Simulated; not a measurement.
# Bands by layer and vacuum level of the (001) face of hcp Os (8-atom slab), part 3 of 3

Wanted: the bands by layer, the work function or ionisation potential, and valence spectra of the (001) face of hcp Os (8-atom slab). Spin–orbit coupling is left out of the bands unless a step names it.

DFT, PBEsol, plane-wave PAW, default files, scalar-relativistic.

So far, work function, upper face (eV): step 2 (relaxation) 5.42.

## Step 3: Layer-resolved bands, DOS and potential (continued)

Shapes are the site's partial DOS without matrix elements, which overweights lines from ligand s bands. Table of intensity, Os L-beta5 by emission energy less the core level's binding energy, zero at the Fermi level; read off at these points:

emission energy less the core level's binding energy (eV), intensity, Os L-beta5 (% of the unpolarised maximum) and a bar from the least value:
```
   -12.50       13.5 
   -12.25       14.3 
   -12.00       15.2 #
   -11.75       16.2 #
   -11.50       17.3 #
   -11.25       18.5 ##
   -11.00       19.9 ##
   -10.75       21.3 ###
   -10.50       22.9 ###
   -10.25       24.7 ####
   -10.00       26.7 #####
    -9.75       28.8 #####
    -9.50       31.2 ######
    -9.25       33.8 #######
    -9.00       36.6 ########
    -8.75       39.7 #########
    -8.50       43.0 ##########
    -8.25       46.5 ###########
    -8.00       50.2 #############
    -7.75       54.0 ##############
    -7.50       57.9 ###############
    -7.25       61.9 #################
    -7.00       65.8 ##################
    -6.75       69.6 ###################
    -6.50       73.3 #####################
    -6.25       76.9 ######################
    -6.00       80.2 #######################
    -5.75       83.4 ########################
    -5.50       86.3 #########################
    -5.25       88.9 ##########################
    -5.00       91.4 ###########################
    -4.75       93.5 ############################
    -4.50       95.4 ############################
    -4.25       97.0 #############################
    -4.00       98.3 #############################
    -3.75       99.3 ##############################
    -3.50       99.8 ##############################
    -3.25      100.0 ##############################
    -3.00       99.6 ##############################
    -2.75       98.8 ##############################
    -2.50       97.4 #############################
    -2.25       95.4 ############################
    -2.00       92.9 ############################
    -1.75       89.8 ##########################
    -1.50       86.4 #########################
    -1.25       82.5 ########################
    -1.00       78.4 #######################
    -0.75       74.0 #####################
    -0.50       69.5 ###################
    -0.25       65.0 ##################
     0.00       60.4 ################
     0.25       56.0 ###############
     0.50       51.7 #############
     0.75       47.6 ############
     1.00       43.8 ###########
     1.25       40.3 #########
```

Window up to 0.1 eV. Shell moments, by row:

| element | shell | occupied states an atom | centre of occupied part (eV) | rms width of occupied part (eV) | centre up to the window's top (eV) | rms width up to the window's top (eV) |
| --- | --- | --- | --- | --- | --- | --- |
| Os | 6s | 0.9258 | -5.982 | 2.66 | -5.943 | 2.695 |
| Os | 6p* | 0.2358 | -3.007 | 2.128 | -2.954 | 2.148 |
| Os | 5d | 6.839 | -3.71 | 2.032 | -3.644 | 2.074 |

Recipe: projected DOS times atomic cross section and asymmetry factor (linear light, 0° from the polarisation), occupied states only, Fermi edge at 20 K, a Lorentzian width of 0.05 eV growing by 0.03 eV per eV of binding energy, and a resolution of 0.1 eV. Each atom is damped by exp[−depth/(λ cos θ)], θ = 75° from the normal, λ from the universal curve. Curves are cut 10 eV under the photon energy, above any shell that the free atom's threshold puts out of reach, or at the lower edge of the window: 11.2 eV at 21.2 eV, 12.7 eV at 60 eV, 12.7 eV at 1486.7 eV and 12.7 eV at 5950 eV. A star in tables and legends marks shells that hold the states left over by the projection (2.3 % of the filled ones), a stand-in for orbitals that the files don't project on. Matrix elements of the solid and inelastic losses aren't modelled, nor non-dipole terms, which matter above 3 keV.

How the area divides among the shells (%):

| shell | 21.2 eV | 60 eV | 1486.7 eV | 5950 eV |
| --- | --- | --- | --- | --- |
| Os 6s | 0.2 | 0.2 | 2.4 | 6.1 |
| Os 5d | 99.4 | 99.7 | 97.4 | 93.4 |

Cross sections used, in Mb an electron:

| shell | 21.2 eV | 60 eV | 1486.7 eV | 5950 eV |
| --- | --- | --- | --- | --- |
| Os 6s | 0.054 | 0.014 | 2.8e-4 | 2.5e-5 |
| Os 5d | 4.8 | 0.82 | 0.0019 | 6.8e-5 |

Regions along c: top from 19.9 to 27.0 Å, middle from 12.4 to 18.7 Å.

States with weight above 0.08 nearest the zero at K of the zone, within the window kept, -8.0 to 0.4 eV (levels that the program groups as degenerate share a row):

| E (eV) | weight, total | weight, top | weight, middle |
| --- | --- | --- | --- |
| -3.46 | 2.00 | 0.00 | 1.59 |
| -3.31 | 2.00 | 0.53 | 0.31 |
| -2.60 | 1.00 | 0.47 | 0.02 |
| -2.60 | 1.00 | 0.47 | 0.02 |
| -2.54 | 2.00 | 1.00 | 0.00 |
| -1.52 | 1.00 | 0.15 | 0.39 |
| -1.48 | 1.00 | 0.11 | 0.73 |
| -1.40 | 1.00 | 0.20 | 0.34 |
| -1.03 | 1.00 | 0.27 | 0.33 |
| -0.14 | 1.00 | 0.29 | 0.34 |

States with weight above 0.08 nearest the zero at Γ of the zone, within the window kept, -8.0 to 0.4 eV (levels that the program groups as degenerate share a row):

| E (eV) | weight, total | weight, top | weight, middle |
| --- | --- | --- | --- |
| -2.66 | 2.00 | 0.58 | 0.80 |
| -2.40 | 2.00 | 0.72 | 0.25 |
| -2.39 | 1.00 | 0.35 | 0.22 |
| -2.28 | 2.00 | 0.38 | 0.84 |
| -1.32 | 2.00 | 0.30 | 1.07 |
| -1.29 | 1.00 | 0.21 | 0.51 |
| -0.80 | 2.00 | 0.60 | 0.48 |
| -0.11 | 2.00 | 0.60 | 0.69 |
| 0.00 | 1.00 | 0.44 | 0.05 |
| 0.29 | 1.00 | 0.36 | 0.20 |

The largest force component on a free atom is 0.035 eV/Å, a little over the usual target of 0.03 eV/Å. At the Fermi level the DOS is 6.19 states/eV a cell, and on the broadened curves Os 5d holds 93 % of the total there.

## Step 4: Outcome

- work function: 5.41 eV
- Os 5d centre of the filled part above −10 eV, from the plotted curve, middle: -3.78 eV
- Os 5d centre of the filled part above −10 eV, from the plotted curve, layer 1: -3.12 eV
- Os 5d centre of the filled part above −10 eV, from the plotted curve, layer 3: -3.78 eV

What this shows: The Fermi level of the (001) face of hcp Os (8-atom slab) lies 5.41 eV below the vacuum. Only the strongest levels a point were stored, too few to count surface states. At 21.2 eV the valence spectrum has its highest listed peaks within 10.8 eV at 0.2 eV (Os 5d), 2.5 eV (Os 5d), 3.4 eV (Os 5d), 4.8 eV (Os 5d) and 6.4 eV (Os 5d). At 1486.7 eV the valence spectrum has its highest listed peaks within 12.2 eV at 0.2 eV (Os 5d), 2.5 eV (Os 5d), 3.4 eV (Os 5d), 4.8 eV (Os 5d) and 6.4 eV (Os 5d). The shell named is the one with most of the intensity, cross sections included, not always the one with most states there. Small or evenly spaced maxima in the DOS and spectra can be ripples of the k-mesh or the slab's few quantum-well levels. Spin–orbit coupling is left out, which matters for the heavy atoms here.

Wall times of the underlying runs (PBEsol, Os, 8 atoms, cutoff 420 eV), all on 4 threads of Arm Neoverse V1, shared host:

| run | k-mesh | wall time |
| --- | --- | --- |
| relaxation of atoms | 12×12×1 | 19 s |
| SCF, states at listed k-points, fields at the nuclei and DOS | 18×18×1 | 23 s |

[Logs are printed without paths, hosts, clocks, repeated set-up lines and the standing remarks that a program may print on its own settings, such as how far it seeks lower states.]

[Hosts, paths, dates, database ids (printed as entryN), source tags and the programs' standing remarks are cut or masked in the printed files.]

[Maps of the electrostatic potential energy from the program leave out the sawtooth potential of an applied field or a dipole correction, so their vacuum need not be flat; work functions include it.]
